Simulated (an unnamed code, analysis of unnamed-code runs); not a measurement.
# Na_W (−2) in a 56-atom cell of Na2WO4 (Fd-3m), part 2 of 2

How does the lattice of Na2WO4 (Fd-3m) respond to Na_W at charge −2, and which states lie at the filling edge? The model is a cell of 56 host atoms with 1 W taken out and 1 Na put in.

unnamed code; plane-wave PAW DFT, PBEsol; relaxation and single points of a defect supercell at fixed charge in a uniform background.

So far: The structure; Relaxation, PBEsol.

In doubt: warnings of the run leave room for a lower electronic state (step 2), so energies may not be the lowest and differences between runs may mislead.

## Step 2: Relaxation, PBEsol (continued)

Level of this step: plane-wave PAW DFT, PBEsol; relaxation of all atoms of a defect supercell at fixed charge in a uniform background; PAW set soft_1 (unnamed code).

The steps of the relaxation:

```
step  energy less that of the first step (eV)  largest force component (eV/Å)
   1                                   0.0000                          4.0284
   2                                  -3.3031                          2.3398
   3                                  -4.7833                          0.8423
   4                                  -5.0559                          0.3226
   5                                  -5.1268                          0.0818
   6                                  -5.1269                          0.0732
   7                                  -5.1252                          0.0840
   8                                  -5.1340                          0.0236
   9                                  -5.1352                          0.0098
```

Relaxation step 7 was tried and not accepted.

The atoms that moved most (Å, from the sites as typed, ahead of the random displacement, the mean shift of all atoms taken out):

```
atom      dx      dy      dz  length
 O47   0.263  -0.263   0.259   0.453
 O52   0.252   0.267  -0.250   0.444
 O53  -0.267  -0.250  -0.249   0.443
Na24   0.129  -0.128  -0.134   0.226
 O42  -0.099   0.100   0.097   0.171
 O26  -0.049   0.050  -0.083   0.109
 O28   0.081   0.043   0.045   0.102
 O25  -0.043  -0.081   0.046   0.102
```

The largest force component ends at 0.0098 eV/Å, within the tolerance of 0.01 eV/Å. The energy fell by 5.14 eV, counted from the randomly displaced start.

Neighbours of Na24 at the end:

```
atom  distance (Å)
 O52         2.165
 O53         2.165
 O47         2.179
 O42         2.184
 O31         3.559
 O39         3.560
 O35         3.561
Na16         3.666
 Na9         3.667
 Na8         3.672
 Na5         3.673
Na11         3.693
Na15         3.693
 W19         3.696
```

## Step 3: Single point on the relaxed structure

This run also reports how far each state near the gap is spread, and the spin density at the nuclei.

qm2_M1.point/input.yaml reads:

```yaml
crystal:
  checkpoint: "../qm2_M1.relax_smeared.run"
  host: checkpoint
total_charge: -2
basis:
  ecutwfc: 420
  xc_grid: 2
hamiltonian:
  xc: pbesol
  pseudopotentials: { kind: paw, paw: { folder: soft_1 }, xc_functional: pbe }
kpoints:
  mp_grid: { grid: [1, 1, 1] }
magnetization:
  spin_polarized: true
  initial_magnetization: 1
  spin_locking: { lock_magnetization: hard }
scf:
  occupations: { method: fermi_dirac, width: 0.01 }
  max_iter: 80
output:
  forces: true
  eigenvalues: true
  charged_corrections:
    epsilon: 2.86
    static_epsilon: 6.1
    defect_position: [0.5, 0.5, 0.5]
  eigenstates: { localisation: true }
  populations: true
  efg: {}
  band_densities: [{ bands: [v1, v1] }, { bands: [c1, c1] }]
  write_density: true
  write_potential: true
  volumetric_format: npy
checkpoint:
  read: "../qm2_M1.relax_smeared.run"
  write: "../qm2_M1.point.run"
  compress: false
  write_wavefunctions: false
  write_every: 100000
```

Run with:

```sh
dft run input.yaml --threads 4 --pin off --max-ram 11304MiB --backend cpu --events-out ev --progress --plain --runs-dir out
```

Numbers of over 12 decimals in the logs are rounded to 6 here.

What it wrote:

```text
[...]
crystal.checkpoint: the structure is that of <dir>, a `relax` run, at its step 9: its result, under pbesol at a charge of -2 e; 56 atoms read, 0 with a starting moment; crystal.structure_sha256 for this input is
W: output.efg is read without spin–orbit coupling, which moves field gradients at and beside such atoms by some per cent and up to a factor of two; PAW files take it under magnetization.noncollinear and magnetization.spin_orbit
[...]
Crystal: 56 atoms, lattice volume = 755.765 Å³
Basis set: ecut = 420 eV, 14771 PW (Γ), exchange–correlation on 128×128×128 points (8 copies of the dense FFT grid, shifted against one another)
Bands: 279, of which v1, the nominal top of the filled ones, is band 223 counted from 1 (222 counted from 0)
Symmetry: 1 space group operations
[...]
k-points: 1
[...]
Stability of the state it starts from, as read at its close in the collinear treatment: not read negative (Ritz values of 1 − χ₀K, real part plus size of imaginary part, from 0.31 to 0.38, by its mixing steps under no symmetry); [...]
Starting moments: Σ|m| = 1 μB on 56 of 56 sites; this step starts from the density that it was given
[...]
SCF iter   1: F=—  HF=-114853.260275 eV  |F-HF|=—  |Δ(HF+E_count)|=         —  Δρ=2.02e-6 (↑3.79e-7 ↓2.02e-6)  dr2=6.41e-8  dr2_m=6.48e-9  M=1.000 μB ∫|m|=2.977 μB  β_m=0.30  ethr=4.56e-11  ⟨swp⟩=3.0  Hψ=854  notcnv=0
[...]
SCF iter   3: F=-114853.260275 eV  HF=-114853.260275 eV  |F-HF|=1.40e-9  |Δ(HF+E_count)|=   2.53e-8  Δρ=4.54e-7 (↑1.77e-7 ↓4.54e-7)  dr2=2.00e-9  dr2_m=5.25e-10  M=1.000 μB ∫|m|=2.977 μB  ethr=1.44e-11  ⟨swp⟩=5.0  Hψ=2597  notcnv=0
SCF 1 converged in 3 iterations: F = -114853.260275 eV  dr2 = 2.00e-9
[...]
SCF converged after 3 iterations
[...]
Magnetization: 1.0000 μB (223.0000 up, 222.0000 down)
Absolute magnetization: 2.9902 μB (∫|ρ↑−ρ↓|, with the PAW one-centre terms)
[...]
Per-site moments (μB) at R_I (Å): [(0.00109874, 0.890668), (1.721340110393821e-7, 0.973441), (-0.00160534, 0.896778), [... 53 left out ...]
Free energy (F): -114853.260275 eV
[...]
Internal energy: -114853.260275 eV  (E = F + TS)
E sigma→0 (E₀):  -114853.260275 eV
Entropy (-TS):   -0.000000 eV (-0.000 meV/atom)
Fermi energy:    5.938155 (↑ 5.789451, ↓ 6.022405) eV
[...]
--- Forces (eV/Å), atoms counted from 1 ---
  atom   1  Na    -0.00013355     0.00079768    -0.00054072
  atom   2  Na    -0.00186243     0.00126623    -0.00021508
  [... 3 atoms left out ...]
  atom   6  Na     0.00001997     0.00087443     0.00040465
  [... 3 atoms left out ...]
  atom  10  Na     0.00224825     0.00048782    -0.00222355
  [... 3 atoms left out ...]
  atom  14  Na     0.00015495    -0.00003048    -0.00019184
  [... 9 atoms left out ...]
  atom  24  Na    -0.00028449    -0.00095759    -0.00505145
  [... 6 atoms left out ...]
  atom  31  O      0.00154854     0.00020294     0.00065400
  [... 7 atoms left out ...]
  atom  39  O      0.00069575     0.00363737     0.00426163
  [... 2 atoms left out ...]
  atom  42  O     -0.00226818     0.00140748     0.00502885
  [... 4 atoms left out ...]
  atom  47  O     -0.00379960     0.00368941    -0.00004497
  [... 4 atoms left out ...]
  atom  52  O     -0.00028543     0.00056695     0.00115215
  atom  53  O      0.00046083    -0.00214517    -0.00015971
  [... 3 atoms left out ...]
  max |Σ_I F_I| component: 1.53e-5 eV/Å
--- PAW observables at the nuclei: V_zz in 10²¹ V/m², potentials from the cell's mean, atoms counted from 1 ---
  [... 10 lines on atoms farther from the defect left out ...]
  atom   6  Na V_zz =    -1.409141   η = 0.6752   by run symmetry: allowed
            electrostatic potential = -979.460437 V   contact ρ = 5895.401772 e/Å³   contact ρ_s (e/Å³): all electrons +0.082475, valence +0.082467
  [... 6 lines on atoms farther from the defect left out ...]
  atom  10  Na V_zz =    -1.424116   η = 0.6888   by run symmetry: allowed
[...]
atom  14  Na V_zz =    -1.417396   η = 0.6910   by run symmetry: allowed
[...]
atom  24  Na V_zz =    +0.450295   η = 0.5447   by run symmetry: allowed
[...]
atom  31  O  V_zz =    +1.887166   η = 0.0385   by run symmetry: allowed
[...]
atom  39  O  V_zz =    +1.877709   η = 0.0630   by run symmetry: allowed
[...]
atom  42  O  V_zz =    -2.502885   η = 0.5414   by run symmetry: allowed
[...]
atom  47  O  V_zz =   +23.772008   η = 0.0153   by run symmetry: allowed
[...]
atom  52  O  V_zz =   +21.222739   η = 0.0132   by run symmetry: allowed
[...]
atom  53  O  V_zz =   +21.232524   η = 0.0133   by run symmetry: allowed
[...]
--- Charged-cell corrections in eV (Makov–Payne, q = -2.000 e, ε = 2.860 of the electrons, 6.100 with the ions) ---
[...]
E_corr1          = +3.136594  (monopole, q²α_M/2εL)
  F Makov-Payne    = n/a  (the rows are of the electrons' constant alone; dft place-levels tells what screens the charge)
[...]
--- Band table (eV) ---
[...]
--- Löwdin populations: 56 sites ---
  site symbol       q [e]    m [muB]
     0     Na      8.2829    -0.0041
     1     Na      8.2768    -0.0000
  [... 3 atoms left out ...]
     5     Na      8.2805     0.0042
  [... 3 atoms left out ...]
     9     Na      8.2812    -0.0030
  [... 3 atoms left out ...]
    13     Na      8.2812    -0.0030
  [... 9 atoms left out ...]
    23     Na      8.2927    -0.0069
  [... 6 atoms left out ...]
    30      O      6.7256     0.0035
  [... 7 atoms left out ...]
    38      O      6.7259    -0.0003
  [... 2 atoms left out ...]
    41      O      6.9364     0.3500
  [... 4 atoms left out ...]
    46      O      6.8361    -0.8353
  [... 4 atoms left out ...]
    51      O      6.8899     0.7531
    52      O      6.8896     0.7534
  [... 3 atoms left out ...]
  spilling = 0.004773 (of n_electrons = 445.000000)
--- Band densities, each state counted as filled ---
  window                                       electrons  max residual (eV)  cut levels
  bands: [v1, v1]                    1.000000 + 1.000000             1.5e-6           0
  bands: [c1, c1]                    1.000000 + 1.000000             1.3e-6           0
```

Elapsed: 17 s, on 4 threads of Arm Neoverse V1, shared host; peak memory 1.4 GiB; 61 s of CPU time.

From eigenstates.tsv, first k-point; energies on the run's zero. The participation number counts the atoms that a state is spread over, of 56; bands count from 0.

```
spin  band  energy (eV)  occupation  participation  largest share on  share
down   216        5.577        1.00            3.1               O42   0.51
down   217        5.713        1.00            4.1               O52   0.31
down   218        5.748        1.00            3.6               O52   0.36
down   219        5.764        1.00            4.2               O52   0.28
down   220        5.800        1.00            3.3               O42   0.49
down   221        5.861        1.00            2.6               O53   0.44
down   222        6.184        0.00            3.8               O52   0.34
down   223        6.224        0.00            3.7               O53   0.32
down   224        8.782        0.00           38.3               W22   0.06
down   225        8.877        0.00           10.6               W19   0.25
down   226        8.879        0.00           11.3               W19   0.23
  up   217        5.230        1.00            4.9               O42   0.28
  up   218        5.242        1.00            4.3               O53   0.31
  up   219        5.363        1.00            2.6               O52   0.44
  up   220        5.469        1.00            3.8               O47   0.41
  up   221        5.554        1.00            1.7               O47   0.77
  up   222        5.558        1.00            2.9               O42   0.42
  up   223        6.016        0.00            1.8               O47   0.73
  up   224        8.781        0.00           38.6               W22   0.06
  up   225        8.877        0.00           10.1               W19   0.26
  up   226        8.879        0.00           11.3               W19   0.23
  up   227        8.898        0.00           11.4               W17   0.19
```

Under PBEsol at the zone centre alone, the highest filled state is spin down, spread over 3 of 56 atoms, and the lowest empty one, 0.16 eV above it, is spin up, spread over 2 of 56 atoms.

Löwdin populations of the atoms near the centre, and their excess over far atoms of the same element, which can also hold differences between inequivalent host sites (the log counts sites from 0):

```
atom  distance from the centre (Å)  electrons  excess
Na24                          0.22      8.293   0.017
 O42                          1.96      6.936   0.202
 O52                          2.22      6.890   0.156
 O53                          2.23      6.890   0.155
 O47                          2.24      6.836   0.102
Na10                          3.68      8.281   0.006
Na14                          3.68      8.281   0.006
 Na6                          3.68      8.280   0.005
```

The largest moments in the atoms' spheres: O47 -0.70, O53 0.63, O52 0.63, O42 0.30, O43 -0.01, O44 0.00 μB.

Spin density in the ac plane at fractional y = 0.500, through the centre, with atoms of W and Na within 0.45 Å of it.

Ten even steps from '_' (-1.09 × 1e-2 e/Å³) to '@' (0.96 × 1e-2 e/Å³), each cell a mean:
```
++++++++++++++++++++++++++++++++++++++++++++++++++++
++++++++++++++++++++++++++++++++++++++++++++++++++++
++++++++++++++++++++++++++++++++++++++++++++++++++++
++++++++++++++++++++++++++++++++++++++++++++++++++++
++++++++++++++++++++++++++++++++++++++++++++++++++++
++++++++++++++++++++++++++++====--==++++++++++++++++
++++++++++++++******++++++++==::..--==++++++++++++++
++++++++++++**##%%##++==++++--____::==++++++++++++++
++++++++++++**##%%%%++==++++--..__--++**++++++++++++
++++++++++++++**####++==++++==----++****++++++++++++
++++++++++======++++++++++++++++++++++++++++++++++++
++++++++++======----========++++++++++++++++++++++++
++++++++++======++========--++++======++++++++++++++
++++++++++++++**%%%%**++++==++======++++++++++++++++
++++++++++++**%%@@@@##++==========++****++++++++++++
++++++++++++**##%%##**==========++##%%##**++++++++++
++++++++++++++++++++==========++**%%%%##**++++++++++
++++++++++++++================++**####**++++++++++++
++++++++++++++==============++++++****++++++++++++++
++++++++++++++++++++++++++++++++++++++++++++++++++++
++++++++++++++++++++++++++++++++++++++++++++++++++++
++++++++++++++++++++++++++++++++++++++++++++++++++++
++++++++++++++++++++++++++++++++++++++++++++++++++++
++++++++++++++++++++++++++++++++++++++++++++++++++++
```
Columns run along a (9.1 Å), rows up along c (9.1 Å). Atoms in or near the plane, at fractional coordinates: W at (0.00, 0.00), Na at (0.51, 0.49).

Electrostatic potential energy in the ac plane at fractional y = 0.500, through the centre, with atoms of W and Na within 0.45 Å of it. With pseudopotentials it is smooth inside the atoms' cores, unlike the true potential.

Ten even steps from '_' (-33 eV) to '@' (12 eV), each cell a mean:
```
____::##%%@@@@@@@@@@@@@@@@@@@@@@@@@@@@@@@@@@%%++____
__..++%%@@@@@@@@@@@@%%@@@@@@@@@@@@@@@@@@@@@@%%##--__
++**##%%@@@@@@@@@@%%%%%%@@@@@@%%@@@@@@@@@@@@@@%%##**
%%%%@@@@@@@@@@@@@@@@%%@@@@@@@@@@@@@@@@@@@@@@@@@@@@%%
@@@@@@@@@@@@@@@@@@@@@@@@@@@@@@@@@@@@@@@@@@@@@@@@@@@@
@@@@@@@@@@@@@@@@@@@@@@@@@@@@@@@@@@@@@@@@@@@@@@@@@@@@
@@@@@@@@@@@@@@@@@@@@@@@@@@@@@@@@@@@@@@@@@@@@@@@@@@@@
@@@@@@@@@@@@@@@@@@@@@@@@@@@@@@@@@@@@@@@@@@@@@@@@@@@@
@@@@%%%%@@@@@@@@@@@@@@@@@@@@@@@@@@@@@@@@@@@@%%%%%%@@
@@@@%%%%@@@@@@@@@@@@@@@@@@%%%%@@@@@@@@@@@@@@%%%%%%@@
@@@@@@@@@@@@@@@@@@@@@@%%**--++%%@@@@@@@@@@@@@@@@@@@@
@@@@@@@@@@@@@@@@@@@@@@##______++%%@@@@@@@@@@@@@@@@@@
@@@@@@@@@@@@@@@@@@@@@@**______==%%@@@@@@@@@@@@@@@@@@
@@@@@@@@@@@@@@@@@@@@@@%%++::==##@@@@@@@@@@@@@@@@@@@@
@@@@%%%%@@@@@@@@@@@@@@@@%%%%%%@@@@@@@@@@@@@@@@@@@@@@
@@@@@@@@@@@@@@@@@@@@@@@@@@@@@@@@@@@@@@@@@@@@@@@@@@@@
@@@@@@@@@@@@@@@@@@@@@@@@@@@@@@@@@@@@@@@@@@@@@@@@@@@@
@@@@@@@@@@@@@@@@@@@@@@@@@@@@@@@@@@@@@@@@@@@@@@@@@@@@
@@@@@@@@@@@@@@@@@@@@@@@@@@@@@@@@@@@@@@@@@@@@@@@@@@@@
@@@@@@@@@@@@@@@@@@@@@@@@@@@@@@@@@@@@@@@@@@@@@@@@@@@@
####%%@@@@@@@@@@@@%%%%@@@@@@@@@@@@@@@@@@@@@@@@%%%%##
::==**%%@@@@@@@@@@%%%%%%@@@@@@@@@@@@@@@@@@@@%%##++--
____--##@@@@@@@@@@@@@@@@@@@@@@@@@@@@@@@@@@@@%%++..__
____..**%%@@@@@@@@@@@@@@@@@@@@@@@@@@@@@@@@@@%%==____
```
Columns run along a (9.1 Å; values clipped at the 3rd and 97th percentile), rows up along c (9.1 Å). Atoms in or near the plane, at fractional coordinates: W at (0.00, 0.00), Na at (0.51, 0.49).

Valence density in the ac plane at fractional y = 0.500, through the centre, with atoms of W and Na within 0.45 Å of it. It is the smooth field of the valence electrons, not physical close to the nuclei.

Ten steps, logarithmic in the rise over the least value, from '_' (0 e/Å³) to '@' (17 e/Å³), each cell a mean:
```
####==::..__________________________________..--**##
**++--::..________________________________....::==++
::::::::..________________________________....::::::
..........__________________________________........
____________________________________________________
____________________________________________________
____________________________________________________
____________________________________________________
__________________....______________________________
__________________............______________________
______________________..--++==..____________________
______________________--##@@%%==____________________
______________________--##@@%%==..__________________
______________________..==**++::____________________
________________________......______________________
____________________________________________________
____________________________________________________
____________________________________________________
____________________________________________________
__......____________________________________......__
::::::....__________________________________....::::
==----::..________________________________....::--==
##**==::..__________________________________..--++##
####++::..__________________________________..--**##
```
Columns run along a (9.1 Å), rows up along c (9.1 Å). Atoms in or near the plane, at fractional coordinates: W at (0.00, 0.00), Na at (0.51, 0.49).

From the caveats of place-levels on the PBEsol run of this state at the zone centre alone, each cut to its opening words:

- charge −2 (1 μB): it parts from the run at its places by a charge that spreads by about 1.7 Å along one vector (1.6 Å or more is wide), by its potential at epsilon 2.86, taken [...]
- charge −2 (1 μB): its only k-point is the zone centre, where a defect's energies can be off by tenths of an eV or more
- charge −2 (1 μB): flagged: stability check not made

## Step 4: Results

```yaml
charge: −2
total_moment: 1.00 μB, locked in the input
energy_gained_in_the_first_finished_relaxation_of_this_state_as_set_up: 5.14 eV, from the randomly displaced start
largest_displacement_from_the_ideal_sites: 0.45 Å
neighbours_of_na24: O 2.16, O 2.17, O 2.18, O 2.18, O 3.56, O 3.56, O 3.56 Å
move_of_na24_off_its_site: 0.23 Å
highest_filled_state_at_the_first_k_point: spin down, spread over 3 of 56 atoms
lowest_empty_state_at_the_first_k_point: 0.16 eV above it, spin up, spread over 2 of 56 atoms
largest_moment_in_an_atom_s_sphere: -0.70 μB on O47; 2 others come within a tenth of that
```

At charge −2 the cell relaxes by 5.14 eV from its start (a figure that depends in part on that start) in its first finished relaxation; after the last one (PBEsol) atoms stand up to 0.45 Å from the ideal sites; at the first k-point the highest filled state is spread over 3 of 56 atoms and the lowest empty one lies 0.16 eV above it. place-levels (PBEsol) holds charge −2 at 1 μB. The energy fell by 5.135 eV from the randomly displaced start; against the sites as typed, O47 ends farthest off, by 0.45 Å, once the mean shift is taken out. Against a neutral run at the same places, place-levels reads the difference in charge as wide (1.68 Å where it is widest against the cell, wide from 1.58 Å); the carrier so read can be that of either run. Keep in mind: sampling at the zone centre alone can move energies of charged and open-shell states by tenths of an eV or more in cells of this size; PBEsol makes the gap too small and tends to spread out bound carriers; spin–orbit coupling, which can matter with heavy atoms, is left out.

[Logs are printed without paths, hosts, clocks, repeated set-up lines and the standing remarks that a program may print on its own settings, such as how far it seeks lower states.]

[Hosts, paths, dates, database ids (printed as entryN), source tags and the programs' standing remarks are cut or masked in the printed files.]

[A defect's name tells the site on which it was built; relaxed atoms can leave that site.]

[For some hosts the program warned that the k-mesh of the response run may be too coarse for force constants and the static dielectric constant; such warnings are not shown here.]
